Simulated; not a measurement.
## The (001) face of hcp Y (6-atom slab): surface electronic structure

Wanted: the bands by layer, the work function or ionisation potential, and valence spectra of the (001) face of hcp Y (6-atom slab).

Main program and level: unnamed code; DFT, PBEsol, plane-wave PAW, default files, scalar-relativistic.

## Step 1: Set-up

The cell holds 6 atoms: 6 Y. Cell: a = 3.647 Å, b = 3.647 Å, c = 30.326 Å, α = 90.0°, β = 90.0°, γ = 120.0°. It derives from Y. How the cell was made: stoichiometric; both faces alike. Regions: L1, 1 atom (1 Y); L2, 1 atom (1 Y); L3, 1 atom (1 Y); rest, 3 atoms (3 Y). Vacuum lies along c.

Structure file:

```xyz
6
Lattice="3.6474 0.0000 0.0000 -1.8237 3.1587 0.0000 0.0000 0.0000 30.3265" Properties=species:S:1:pos:R:3
Y     0.0000    2.1058   22.3265
Y     1.8237    1.0529   19.4612
Y     0.0000    2.1058   16.5959
Y     1.8237    1.0529   13.7306
Y     0.0000    2.1058   10.8653
Y     1.8237    1.0529    8.0000
```

## Step 2: Relaxing the atoms

The cut or typed positions aren't at rest, and spectra shift with geometry, so the relaxation comes first. 2 atoms are held to stand for the bulk.

File input.yaml:

```yaml
crystal:
  lattice:
    - [3.6474, 0.0, 0.0]
    - [-1.8237, 3.1587410578, 0.0]
    - [0.0, 0.0, 30.3265]
  atoms:
    - { symbol: "Y", position: [0.333333333, 0.666666667, 0.73620431] }
    - { symbol: "Y", position: [0.666666667, 0.333333333, 0.641722586] }
    - { symbol: "Y", position: [0.333333333, 0.666666667, 0.547240862] }
    - { symbol: "Y", position: [0.666666667, 0.333333333, 0.452759138] }
    - { symbol: "Y", position: [0.333333333, 0.666666667, 0.358277414] }
    - { symbol: "Y", position: [0.666666667, 0.333333333, 0.26379569] }
kpoints:
  mp_grid: { grid: [12, 12, 1] }
scf:
  occupations: { method: fermi_dirac, width: 0.05 }
  n_extra_bands: 8
hamiltonian:
  xc: pbesol
  pseudopotentials: { kind: paw }
output:
  forces: true
  write_potential: true
  volumetric_format: []
relax:
  f_tol: 0.03
  max_steps: 45
  constraints: [{ sites: [2, 3] }]
```

Run with:

```console
$ dft run input.yaml --threads 4 --pin off --max-ram 10240MiB --backend cpu --events-out ev --progress --plain --runs-dir out
```

Numbers of over 12 decimals in the logs are rounded to 6 here.

Output:

```text
scf.n_extra_bands = 8 over 33 filled bands (N_el = 66.0): the run solves 41 bands
Engine: dft, x86_64-unknown-linux-gnu
Pseudopotentials: kind: paw
Pseudopotential: Y, paw, valence charge 11, recommended cutoff 420 eV (normal), Y.paw
Functional definition: PBEsol
  exchange = pbesol_x
  correlation = pbesol_c
Crystal: 6 atoms, lattice volume = 349.397 Å³
Basis set: ecut = 420 eV, 6725 PW (Γ), exchange–correlation on 50×50×432 points (8 copies of the dense FFT grid, shifted against one another)
Bands: 41, of which v1, the nominal top of the filled ones, is band 33 counted from 1 (32 counted from 0)
Symmetry: 12 space group operations
Space group: P-3m1 (ITA 164), of the structure as read, at distance tolerance 7.0e-5 Å
k-points: 19 of 144
Non-local potential: Y, projectors of the file, l = 0: 3, l = 1: 2, l = 2: 2, l = 3: 1
PAW form: soft (Blöchl's): semilocal exchange-correlation on the pseudo side does not see the compensation charge
PAW frozen core: Y, regenerated for the run's functional, and the local potential with it (the file was generated under x = pbe(κ = 0.804, μ = 0.219515), c = pbe(β = 0.066725))
PAW one-centre angular grid: Y, 590 points (default); XC on 64 Gauss nodes
Initial density: superposition of atomic densities (neutral atoms: chi_scale 0, normalization atom), corrected by the library's trained network
Initial wavefunctions: pseudopotential atomic-orbital guess
Functional: x = pbesol(κ = 0.804, μ = 0.123457), c = pbesol(β = 0.046)
SCF iter   1: F=—  HF=-22768.806473 eV  |F-HF|=—  |Δ(HF+E_count)|=         —  Δρ=2.64e-3  dr2=1.99e-1  ethr=1.77e-3  ⟨swp⟩=9.5  Hψ=3528  notcnv=0
preconditioner: auto → LDOS  [metal: Δε(μ)=0.022 eV  Ē_g=1.987 eV  σ=0.050 eV  W_gap=0.11  n_scr=48 (ndim 8)  ℏωp=8.4 eV  f_vac=0.375  D(μ)=15.65/eV (n_scr^D=140)  β→1.0]
SCF iter   2: F=—  HF=-22768.804440 eV  |F-HF|=—  |Δ(HF+E_count)|=   2.03e-3  Δρ=8.30e-4  dr2=1.35e-2  ethr=3.01e-4  ⟨swp⟩=1.7  Hψ=963  notcnv=0
SCF iter   3: F=—  HF=-22768.804552 eV  |F-HF|=—  |Δ(HF+E_count)|=   1.12e-4  Δρ=4.36e-4  dr2=3.28e-3  ethr=2.05e-5  ⟨swp⟩=2.0  Hψ=1256  notcnv=0
SCF iter   4: F=—  HF=-22768.804248 eV  |F-HF|=—  |Δ(HF+E_count)|=   3.04e-4  Δρ=1.13e-4  dr2=9.51e-5  ethr=4.97e-6  ⟨swp⟩=2.1  Hψ=1215  notcnv=0
iter 5 did not close the SCF: its close was put off for the readings that it lacked (scf_convergence_deferred on its scf_iter line)
SCF iter   5: F=-22768.804236 eV  HF=-22768.804251 eV  |F-HF|=1.41e-5  |Δ(HF+E_count)|=   2.06e-6  Δρ=3.27e-5  dr2=1.97e-5  ethr=1.44e-7  ⟨swp⟩=2.1  Hψ=1320  notcnv=0
SCF iter   6: F=-22768.804249 eV  HF=-22768.804252 eV  |F-HF|=2.95e-6  |Δ(HF+E_count)|=   9.61e-7  Δρ=1.25e-5  dr2=3.81e-6  ethr=2.99e-8  ⟨swp⟩=10.3  Hψ=6231  notcnv=0
SCF 1 converged in 6 iterations: F = -22768.804249 eV  dr2 = 3.81e-6
  greatest PAW one-centre occupation: 0.993 electrons in one spin orbital (limit 2), on the Y atom at site 5 (counted from 0), in its partial waves of l = 0
relax step   1: F+E_penalty+E_count = -22768.80424855 eV  Δ(F+E_penalty+E_count) = +0.000e0 eV  max|allowed force component| = 3.147e-1 eV/Å  Δτ_max = 0.0000 Å  (6 SCF iters, dr2 threshold 2.25e-5 eV, accepted)
Initial density: handed on by an earlier stage of this run
Initial wavefunctions: those handed on with the density
SCF iter   1: F=—  HF=-22768.968753 eV  |F-HF|=—  |Δ(HF+E_count)|=         —  Δρ=6.07e-3  dr2=2.53e0  ethr=3.10e-3  ⟨swp⟩=4.7  Hψ=1822  notcnv=0
preconditioner: auto → LDOS  [metal: Δε(μ)=0.019 eV  Ē_g=2.062 eV  σ=0.050 eV  W_gap=0.10  n_scr=48 (ndim 8)  ℏωp=8.4 eV  f_vac=0.392  D(μ)=12.71/eV (n_scr^D=114)  β→1.0]
SCF iter   2: F=—  HF=-22768.885609 eV  |F-HF|=—  |Δ(HF+E_count)|=   8.31e-2  Δρ=2.94e-3  dr2=7.53e-1  ethr=3.10e-3  ⟨swp⟩=1.8  Hψ=965  notcnv=0
SCF iter   3: F=—  HF=-22768.869289 eV  |F-HF|=—  |Δ(HF+E_count)|=   1.63e-2  Δρ=1.14e-3  dr2=3.47e-2  ethr=1.14e-3  ⟨swp⟩=1.4  Hψ=789  notcnv=0
SCF iter   4: F=—  HF=-22768.868057 eV  |F-HF|=—  |Δ(HF+E_count)|=   1.23e-3  Δρ=4.40e-4  dr2=3.11e-3  ethr=5.26e-5  ⟨swp⟩=1.8  Hψ=873  notcnv=0
SCF iter   5: F=—  HF=-22768.868004 eV  |F-HF|=—  |Δ(HF+E_count)|=   5.35e-5  Δρ=1.26e-4  dr2=1.56e-4  ethr=4.72e-6  ⟨swp⟩=2.1  Hψ=1277  notcnv=0
SCF iter   6: F=—  HF=-22768.868006 eV  |F-HF|=—  |Δ(HF+E_count)|=   2.14e-6  Δρ=4.96e-5  dr2=3.29e-5  ethr=2.37e-7  ⟨swp⟩=2.7  Hψ=1381  notcnv=0
SCF iter   7: F=-22768.868005 eV  HF=-22768.868007 eV  |F-HF|=1.44e-6  |Δ(HF+E_count)|=   7.33e-7  Δρ=1.71e-5  dr2=3.85e-6  ethr=9.38e-9  ⟨swp⟩=9.9  Hψ=6415  notcnv=0
SCF 2 converged in 7 iterations: F = -22768.868005 eV  dr2 = 3.85e-6
relax step   2: F+E_penalty+E_count = -22768.86800509 eV  Δ(F+E_penalty+E_count) = -6.376e-2 eV  max|allowed force component| = 4.752e-2 eV/Å  Δτ_max = 0.1933 Å  (7 SCF iters, dr2 threshold 6.19e-6 eV, accepted)
iter 1 solved again at ethr=7.74e-4 eV; its pass at ethr=3.10e-3 eV (dr2=5.11e-1 eV) is discarded
SCF iter   1: F=—  HF=-22768.880952 eV  |F-HF|=—  |Δ(HF+E_count)|=         —  Δρ=2.03e-3  dr2=4.79e-1  ethr=7.74e-4  ⟨swp⟩=1.1  Hψ=2259  notcnv=0
preconditioner: auto → LDOS  [metal: Δε(μ)=0.017 eV  Ē_g=2.044 eV  σ=0.050 eV  W_gap=0.09  n_scr=48 (ndim 8)  ℏωp=8.4 eV  f_vac=0.394  D(μ)=13.99/eV (n_scr^D=126)  β→1.0]
SCF iter   2: F=—  HF=-22768.870445 eV  |F-HF|=—  |Δ(HF+E_count)|=   1.05e-2  Δρ=8.05e-4  dr2=5.41e-3  ethr=7.25e-4  ⟨swp⟩=1.0  Hψ=779  notcnv=0
SCF iter   3: F=—  HF=-22768.870102 eV  |F-HF|=—  |Δ(HF+E_count)|=   3.43e-4  Δρ=3.58e-4  dr2=3.90e-3  ethr=8.20e-6  ⟨swp⟩=2.2  Hψ=1308  notcnv=0
SCF iter   4: F=—  HF=-22768.870003 eV  |F-HF|=—  |Δ(HF+E_count)|=   9.87e-5  Δρ=1.73e-4  dr2=8.72e-4  ethr=5.91e-6  ⟨swp⟩=1.0  Hψ=779  notcnv=0
SCF iter   5: F=—  HF=-22768.869966 eV  |F-HF|=—  |Δ(HF+E_count)|=   3.65e-5  Δρ=5.07e-5  dr2=4.53e-5  ethr=1.32e-6  ⟨swp⟩=1.0  Hψ=779  notcnv=0
SCF iter   6: F=—  HF=-22768.870219 eV  |F-HF|=—  |Δ(HF+E_count)|=   2.53e-4  Δρ=1.59e-5  dr2=2.90e-6  ethr=6.86e-8  ⟨swp⟩=2.1  Hψ=938  notcnv=0
SCF iter   7: F=—  HF=-22768.870220 eV  |F-HF|=—  |Δ(HF+E_count)|=   3.39e-7  Δρ=6.04e-6  dr2=8.86e-7  ethr=4.40e-9  ⟨swp⟩=2.1  Hψ=1208  notcnv=0
SCF iter   8: F=—  HF=-22768.870220 eV  |F-HF|=—  |Δ(HF+E_count)|=   3.58e-8  Δρ=2.07e-6  dr2=1.43e-7  ethr=1.34e-9  ⟨swp⟩=2.4  Hψ=1166  notcnv=0
SCF iter   9: F=-22768.870220 eV  HF=-22768.870220 eV  |F-HF|=1.62e-8  |Δ(HF+E_count)|=   1.13e-8  Δρ=7.62e-7  dr2=2.28e-8  ethr=1.52e-10  ⟨swp⟩=9.5  Hψ=4986  notcnv=0
SCF 3 converged in 9 iterations: F = -22768.870220 eV  dr2 = 2.28e-8
relax step   3: F+E_penalty+E_count = -22768.87021953 eV  Δ(F+E_penalty+E_count) = -2.214e-3 eV  max|allowed force component| = 6.515e-3 eV/Å  Δτ_max = 0.0529 Å  (9 SCF iters, accepted)
NSCF: frozen V_eff on 19 k-points
the search or the solves at the SCF's close seem to have found levels that the self-consistency loop had missed (the run counts 1). By its estimate they hold under 1e-12 electrons; where the run keeps them, the occupations were computed again with them
WARN: The output density's exchange-correlation potential varies sharply where the density is thin. Do not read a vacuum level from v_tot or v_xc, or from such a field of the output density. On a cell that repeats whose density bears no net charge and no dipole along the vacuum's axis use v_es (v_loc + v_h of the components); under efield.dipole_correction with no amplitude use v_es + v_field, which holds any externa [...]
SCF converged after 9 iterations
Free energy (F): -22768.870220 eV
Harris-Foulkes:  -22768.870220 eV  (|F-HF|=1.62e-8)
Internal energy: -22768.752587 eV  (E = F + TS)
E sigma→0 (E₀):  -22768.811403 eV
Entropy (-TS):   -0.117632 eV (-19.605 meV/atom)
Fermi energy:    3.854681 eV
--- Per-component energies (eV) ---
  E_band       = -1091.903751
  E_kinetic    = 1825.483414
  E_local      = -39446.701552  (includes V_loc(G=0)·N_el)
  E_nonlocal   = 311.273578
  E_hartree    = 18864.699075
  E_xc         = -1025.917307
  E_vxc        = -1183.220602  (∫ρ·V_xc dr)
  E_paw        = -16640.802186  (= ΣΔE_a)
  E_vpaw       = -328.166244  (= ΣTr[D̂ρ^β])
  E_aug_tail   = 0.000015  (compensation charges beyond the density's cutoff)
  E_ewald      = 13342.319740
  E_core_change = 0.892637  (= ΣΔE_core)
  E_smearing   = -0.117632  (= −TS)
  E_closure    = -0.000000  (closes the sum)
  Σ components = -22768.870220   (vs F -22768.870220, Δ=0.00e0)
--- Forces (eV/Å), atoms counted from 1 ---
  atom   1  Y      0.00000000     0.00000000     0.00651540
  atom   2  Y     -0.00000000    -0.00000000     0.00091725
  atom   3  Y      0.00000000     0.00000000    -0.16678401
  atom   4  Y     -0.00000000    -0.00000000     0.16678401
  atom   5  Y      0.00000000     0.00000000    -0.00091725
  atom   6  Y     -0.00000000    -0.00000000    -0.00651540
  max |Σ_I F_I| component: 1.85e-17 eV/Å
--- Band table (eV; the first three rows and the last of 19) ---
  k-point 0: bands = [... 29 lower, 1.9174, 3.9925, 4.0145, 4.7389, 4.8541, 5.1649, 5.3236, 5.3236, ... 4 higher]
  k-point 1: bands = [... 29 lower, 2.0549, 3.9941, 4.0302, 4.5913, 4.6578, 4.9869, 5.1814, 5.2171, ... 4 higher]
  k-point 2: bands = [... 29 lower, 2.4241, 3.9192, 4.0104, 4.2457, 4.2862, 4.6576, 4.6982, 4.7484, ... 4 higher]
  k-point 18: bands = [... 29 lower, 3.3389, 3.3606, 3.4343, 3.4352, 3.7932, 3.7932, 4.2553, 4.2553, ... 4 higher]
--- Relaxed structure (3 steps of the walk, 3 accepted, 0 SCFs on fresh bases) ---
  F+E_penalty+E_count = -22768.87021953 eV   max|allowed force component| = 6.515e-3 eV/Å
  atoms:
    - { symbol: Y, position: [0.333333, 0.666667, 0.728084] }
    - { symbol: Y, position: [0.666667, 0.333333, 0.639012] }
    - { symbol: Y, position: [0.333333, 0.666667, 0.547241] }
    - { symbol: Y, position: [0.666667, 0.333333, 0.452759138] }
    - { symbol: Y, position: [0.333333, 0.666667, 0.360988] }
    - { symbol: Y, position: [0.666667, 0.333333, 0.271916] }
```

The job ended after 16 s (4 threads of Intel Xeon Platinum 8259CL at 2.50GHz (Skylake/Cascade Lake), shared host; peak memory 0.88 GiB; 50 s of CPU time).

Relaxation path:

```
step  energy less that of the first step (eV)  largest force component (eV/Å)
   1                                   0.0000                          0.3147
   2                                  -0.0638                          0.0475
   3                                  -0.0660                          0.0065
```

The run keeps the 12 symmetry operations that it works with, so distortions that break them were not tested.

The atoms that moved most (Å):

```csv
atom,dx,dy,dz,length
Y1,0.000,0.000,-0.246,0.246
Y6,0.000,0.000,0.246,0.246
Y2,0.000,0.000,-0.082,0.082
Y5,0.000,0.000,0.082,0.082
```

Final coordinates:

```xyz
6
Lattice="3.6474 0.0000 0.0000 -1.8237 3.1587 0.0000 0.0000 0.0000 30.3265" Properties=species:S:1:pos:R:3
Y     0.0000    2.1058   22.0802
Y     1.8237    1.0529   19.3790
Y     0.0000    2.1058   16.5959
Y     1.8237    1.0529   13.7306
Y     0.0000    2.1058   10.9475
Y     1.8237    1.0529    8.2463
```

Numbers from this step:

| Property | Result |
| --- | --- |
| free energy | -22768.8702 eV |
| energy at zero smearing | -22768.8114 eV |
| smearing term TS | 0.1176 eV |
| Fermi energy | 3.855 eV |
| symmetry operations | 12 |
| work function, upper face | 3.319 eV |
| work function, lower face | 3.319 eV |

The relaxation ends 11 meV an atom lower, with a largest force component of 0.0065 eV/Å on the free atoms.

## Step 3: Bands by layer

This is the main run. States are solved along the surface zone's path and weighed by where they lie along the normal, since photoemission sees the top layers.

File input.yaml:

```yaml
crystal:
  lattice:
    - [3.6474, 0.0, 0.0]
    - [-1.8237, 3.1587410578, 0.0]
    - [0.0, 0.0, 30.3265]
  atoms:
    - { symbol: "Y", position: [0.3333333333, 0.6666666667, 0.7280842556] }
    - { symbol: "Y", position: [0.6666666667, 0.3333333333, 0.6390123565] }
    - { symbol: "Y", position: [0.3333333333, 0.6666666667, 0.547240862] }
    - { symbol: "Y", position: [0.6666666667, 0.3333333333, 0.452759138] }
    - { symbol: "Y", position: [0.3333333333, 0.6666666667, 0.3609876435] }
    - { symbol: "Y", position: [0.6666666667, 0.3333333333, 0.2719157444] }
kpoints:
  mp_grid: { grid: [12, 12, 1] }
scf:
  occupations: { method: fermi_dirac, width: 0.05 }
  n_extra_bands: 12
hamiltonian:
  xc: pbesol
  pseudopotentials: { kind: paw }
output:
  forces: true
  write_potential: true
  volumetric_format: []
  efg: { contact_densities: true }
  dos:
    projected: true
    de: 0.05
    e_range: [-30, 12]
    method: { smearing: { sigma: 0.15, scheme: gaussian } }
  eigenstates:
    kpoints:
      - [0.33333333, 0.33333333, 0.0]
      - [0.31666667, 0.31666667, 0.0]
      - [0.3, 0.3, 0.0]
      - [0.28333333, 0.28333333, 0.0]
      - [0.26666667, 0.26666667, 0.0]
      - [0.25, 0.25, 0.0]
      # [... 40 more points ...]
      - [0.36666667, 0.26666667, 0.0]
      - [0.35, 0.3, 0.0]
    e_range: [-8.0, 4.0]
    unfold:
      supercell_matrix: [[1, 0, 0], [0, 1, 0], [0, 0, 1]]
      layers:
        axis: 3
        edges: [0.140018, 0.316452, 0.455463, 0.544537, 0.683547, 0.859982]
```

Output:

```text
[...]
Y: output.efg is read without spin–orbit coupling, which moves field gradients at and beside such atoms by some per cent and up to a factor of two; PAW files take it under magnetization.noncollinear and magnetization.spin_orbit
[...]
Crystal: 6 atoms, lattice volume = 349.397 Å³
Basis set: ecut = 420 eV, 6725 PW (Γ), exchange–correlation on 50×50×432 points (8 copies of the dense FFT grid, shifted against one another)
Bands: 45, of which v1, the nominal top of the filled ones, is band 33 counted from 1 (32 counted from 0)
Symmetry: 12 space group operations
[...]
k-points: 19 of 144
[...]
SCF iter   1: F=—  HF=-22768.872682 eV  |F-HF|=—  |Δ(HF+E_count)|=         —  Δρ=2.61e-3  dr2=8.52e-2  ethr=1.77e-3  ⟨swp⟩=8.7  Hψ=3826  notcnv=0  defer=1
[...]
SCF iter   8: F=-22768.870220 eV  HF=-22768.870220 eV  |F-HF|=3.58e-8  |Δ(HF+E_count)|=  1.02e-10  Δρ=1.46e-6  dr2=5.59e-8  ethr=1.52e-10  ⟨swp⟩=14.4  Hψ=5740  notcnv=0
SCF 1 converged in 8 iterations: F = -22768.870220 eV  dr2 = 5.59e-8
[...]
NSCF: frozen V_eff on 48 k-points
[...]
SCF converged after 8 iterations
Free energy (F): -22768.870220 eV
[...]
Internal energy: -22768.752586 eV  (E = F + TS)
E sigma→0 (E₀):  -22768.811403 eV
Entropy (-TS):   -0.117633 eV (-19.606 meV/atom)
Fermi energy:    3.854765 eV
[...]
--- Forces (eV/Å), atoms counted from 1 ---
  atom   1  Y      0.00000000     0.00000000     0.00651930
  atom   2  Y      0.00000000    -0.00000000     0.00093374
  atom   3  Y     -0.00000000     0.00000000    -0.16682851
  atom   4  Y      0.00000000    -0.00000000     0.16682851
  atom   5  Y      0.00000000     0.00000000    -0.00093374
  atom   6  Y     -0.00000000    -0.00000000    -0.00651930
  max |Σ_I F_I| component: 1.21e-17 eV/Å
--- PAW observables at the nuclei: V_zz in 10²¹ V/m², potentials from the cell's mean, atoms counted from 1 ---
  atom   1  Y  V_zz =    +4.299451   η = 0.0000   by run symmetry: allowed
            electrostatic potential = -5707.885951 V   contact ρ = 443171.520033 e/Å³
  atom   2  Y  V_zz =    +5.588976   η = 0.0000   by run symmetry: allowed
            electrostatic potential = -5708.649759 V   contact ρ = 443168.168706 e/Å³
  atom   3  Y  V_zz =    +3.114469   η = 0.0000   by run symmetry: allowed
            electrostatic potential = -5708.378380 V   contact ρ = 443168.697710 e/Å³
  atom   4  Y  V_zz =    +3.114469   η = 0.0000   by run symmetry: allowed
            electrostatic potential = -5708.378380 V   contact ρ = 443168.697710 e/Å³
  atom   5  Y  V_zz =    +5.588976   η = 0.0000   by run symmetry: allowed
            electrostatic potential = -5708.649759 V   contact ρ = 443168.168706 e/Å³
  atom   6  Y  V_zz =    +4.299451   η = 0.0000   by run symmetry: allowed
            electrostatic potential = -5707.885951 V   contact ρ = 443171.520033 e/Å³
--- Band table (eV; the first three rows and the last of 19) ---
  k-point 0: bands = [... 29 lower, 1.9175, 3.9926, 4.0146, 4.7390, 4.8542, 5.1650, 5.3237, 5.3237, ... 8 higher]
  k-point 1: bands = [... 29 lower, 2.0549, 3.9942, 4.0303, 4.5914, 4.6579, 4.9870, 5.1815, 5.2171, ... 8 higher]
  k-point 2: bands = [... 29 lower, 2.4242, 3.9193, 4.0104, 4.2458, 4.2863, 4.6577, 4.6983, 4.7485, ... 8 higher]
  k-point 18: bands = [... 29 lower, 3.3390, 3.3607, 3.4344, 3.4353, 3.7932, 3.7932, 4.2553, 4.2553, ... 8 higher]
```

Wall time 12 s (4 threads); peak memory 1 GiB; 46 s of CPU time.

This step gave:

| Item | Value |
| --- | --- |
| zero of energy | Fermi level |
| share of occupied states in no projected shell | 0.0064 of the occupied states in the window |
| DOS at the Fermi level | 14.02 states/eV/cell |

A(k,E), total over k along the path and E. Zero: Fermi level.

Ten even steps from '_' (0.0 eV⁻¹) to '@' (13.8 eV⁻¹), each cell a mean:
```
______..--==--====**%%@@@@@@%%**++====++++++++++++--..______
::::--==----------==++======++==--::--------::::--====--::::
++====--::....::==----::::::----==::........::::::--======++
++++==::::::==++==--::::::::::--========--::::....::::==++++
====++******++--::..............::--========================
@@##++====--..______________________..::::::::::::::--==##@@
::====::::......__________________....::::::......--==++==::
____..::............____________........::::--======--..____
______..::........................__....::------::..________
________..::......__..........__........::..________________
__________..............__......__......____________________
____________........__________........______________________
______________......................________________________
__________________................__________________________
____________________..........______________________________
____________________________________________________________
____________________________________________________________
____________________________________________________________
____________________________________________________________
____________________________________________________________
____________________________________________________________
____________________________________________________________
```
Columns: k along the path (Å⁻¹) from 0 to 2.72; rows upwards: E (eV) from -7.7 to 1.82.

A(k,E), top over k along the path and E. Zero: Fermi level.

Ten even steps from '0' (0.00 eV⁻¹) to '9' (2.68 eV⁻¹), each cell a mean:
```
000133223579998632233344442000
234432233455455533222222234432
764211124321112343111234445567
885323554444444445555432234688
346776543222222234443222222333
543343100000000000012222222345
123211110000000000111111124431
001211111000000001112344542000
000011110100000111112221100000
000001111001110011111000000000
000000111111111111110000000000
000000011110100111000000000000
000000001111111110000000000000
000000000011111100000000000000
000000000000000000000000000000
000000000000000000000000000000
000000000000000000000000000000
000000000000000000000000000000
000000000000000000000000000000
000000000000000000000000000000
000000000000000000000000000000
000000000000000000000000000000
```
Columns: k along the path (Å⁻¹) from 0 to 2.72; rows upwards: E (eV) from -7.7 to 1.82.

(Continued in part 2 of 2.)

[Logs are printed without paths, hosts, clocks, repeated set-up lines and the standing remarks that a program may print on its own settings, such as how far it seeks lower states.]

[Hosts, paths, dates, database ids (printed as entryN), source tags and the programs' standing remarks are cut or masked in the printed files.]

[Maps of the electrostatic potential energy from the program leave out the sawtooth potential of an applied field or a dipole correction, so their vacuum need not be flat; work functions include it.]
